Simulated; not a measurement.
## KMgF3 (Pm-3m): vibrational entropy S against temperature, fitted and tested on a withheld row

System: KMgF3 (Pm-3m), 1 K, 1 Mg and 3 F in the cell. Cell as run: a = 3.992, b = 3.992, c = 3.992 Å, angles 90.0, 90.0, 90.0°, 5 atoms. From the study “Lattice dynamics of KMgF3 (Pm-3m)”.

Method: DFT PBEsol, scalar-relativistic, plane waves, PAW; PAW set soft_1. Settings shared by all rows: cutoff 420 eV, 8×8×8 k-mesh, 4×4×4 q-mesh, fixed occupations, PAW set soft 1. Without the field, the optical modes at Γ span 142 to 461 cm⁻¹. With the macroscopic field of the longitudinal modes the top of the zone-centre spectrum lies at 552 cm⁻¹, against 461 cm⁻¹ without it. These are harmonic frequencies at zero temperature: anharmonic shifts, linewidths and thermal expansion are left out.

Harmonic thermodynamic functions per atom, from the density of states. Interpolated from a 4×4×4 q mesh.

Results; the value marked ? is withheld:

```tsv
temperature (K)	vibrational entropy S (J/mol-atom/K)
0	0.00
50	1.45
100	6.58
200	17.04
300	25.27
400	?
500	36.91
600	41.25
700	44.97
800	48.22
900	51.10
1000	53.69
```

Q: Choose a law, fit it, and give the withheld vibrational entropy S (temperature = 400 K).

**Law.** At high temperature the harmonic entropy is S = 3R [ln(T/θ₀) + 1] + b/T², with kθ₀ the geometric mean of ħω, so S − 3R ln T is a straight line in 1/T² (3R = 24.943 J/(mol K), T in K). Only rows from 300 K up are used. In symbols, S − 3R ln T = c0 + c1 (10⁴/T²), with vibrational entropy S in J/mol-atom/K.

**Fit.** Least squares on 7 rows: the means are 0.0338953 for 10⁴/T² and -118.222 for S − 3R ln T; the sums about the means are Sxx = 0.00758787 and Sxy = 0.120716. So c1 = Sxy/Sxx = 15.9091 and c0 = -118.222 − c1 × 0.0338953 = -118.762.

```tsv
temperature (K)	10⁴/T²	S − 3R ln T	computed	fit	computed − fit
300	0.11111	-117.0017	25.27	25.277	-0.007
500	0.04	-118.1035	36.91	36.888	0.022
600	0.027778	-118.3112	41.25	41.241	0.009
700	0.020408	-118.4362	44.97	44.969	0.001
800	0.015625	-118.5169	48.22	48.224	-0.004
900	0.012346	-118.5749	51.10	51.109	-0.009
1000	0.01	-118.6129	53.69	53.700	-0.010
```

The intercept is 3R (1 − ln θ₀), so θ₀ = exp(1 − c0/3R) = 318 K, or 221 cm⁻¹.

**Prediction.** At temperature = 400 K, 10⁴/T² = 0.0625, the fit gives S − 3R ln T = -117.7677, so the law predicts 31.680 J/mol-atom/K. The computed value is 31.70 J/mol-atom/K, 0.020 above the prediction (0.1 % of it). The row lies between fitted rows, so this is an interpolation.

The run (DFPT phonons, PBEsol, KMgF3, 5 atoms, k-mesh 8×8×8, cutoff 420 eV, q-mesh 4×4×4) took 12 min on 4 threads of Arm Neoverse V1, shared host.

[Logs are printed without paths, hosts, clocks, repeated set-up lines and the standing remarks that a program may print on its own settings, such as how far it seeks lower states.]

[Hosts, paths, dates, database ids (printed as entryN), source tags and the programs' standing remarks are cut or masked in the printed files.]
